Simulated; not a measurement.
# Calculated records

Some values are withheld and marked by numbers in brackets.

```json
{"subject": "Magnetic state of GdAl8Fe4 from several starts", "lattice_ang": [[-4.4425, 4.4425, 2.5519], [4.4425, -4.4425, 2.5519], [4.4425, 4.4425, -2.5519]], "atoms": [["Gd", 0.0, 0.0, 0.0], ["Al", 0.3398, 0.0, 0.3398], ["Al", 0.6602, 0.0, 0.6602], ["Al", 0.0, 0.6602, 0.6602], ["Al", 0.0, 0.3398, 0.3398], ["Al", 0.2795, 0.5, 0.7795], ["Al", 0.7205, 0.5, 0.2205], ["Al", 0.5, 0.7205, 0.2205], ["Al", 0.5, 0.2795, 0.7795], ["Fe", 0.0, 0.0, 0.5], ["Fe", 0.5, 0.5, 0.5], ["Fe", 0.0, 0.5, 0.0], ["Fe", 0.5, 0.0, 0.0]], "method": "PBE with U = 6 eV on Gd f; plane-wave spin-polarised DFT, collinear, default PAW files, self-consistent single point (and 1 further level or step)", "program": "unnamed code", "settings_of_one_run": "cutoff 420 eV, 10×10×10 k-mesh, Fermi-Dirac occupations, smearing width 0.1 eV, search for lower states off, start orbitals atoms", "cost": "5 runs, 39 min in all on 4 threads of Arm Neoverse V1, shared host (the runs of this entry)", "notes": "The program’s warnings: filled band counts differ across k points. Functional: PBE with U = 6 eV on Gd f. The cell is a computed entry of a database, at its computed volume; whether it is the phase that this substance takes at low temperature was not checked, so the results belong to this structure alone. The program’s own search for lower states was off in the run that this rests on. The 4f shell is half filled, so it carries no orbital moment to first order.", "results": {"lowest_state_found": "ferrimagnetic (initial ferri +−−−−)", "largest_site_moment_in_that_state": "[1]", "net_moment_a_cell_in_that_state": "1.2 μB", "next_state": "ferromagnetic, 14.2 meV a magnetic atom higher"}}
```

Fill in the bracketed values.

[1] largest site moment in that state (GdAl8Fe4): 7.15 μB. Of the runs that finished, the ferrimagnetic state from the start «ferri +−−−−» lies lowest, with moments up to 7.15 μB, 14 meV a magnetic atom below the next, a ferromagnetic state.

[Logs and program files are shortened in this print: banners, set-up blocks, solver, clock and traceback lines can be left out without a mark of their own.]

[Logs are printed without paths, hosts, clocks, repeated set-up lines and the standing remarks that a program may print on its own settings, such as how far it seeks lower states.]

[Hosts, paths, dates, database ids (printed as entryN), source tags and the programs' standing remarks are cut or masked in the printed files.]

[Where a cell is said to come from a database of computed structures, the database is the Materials Project.]
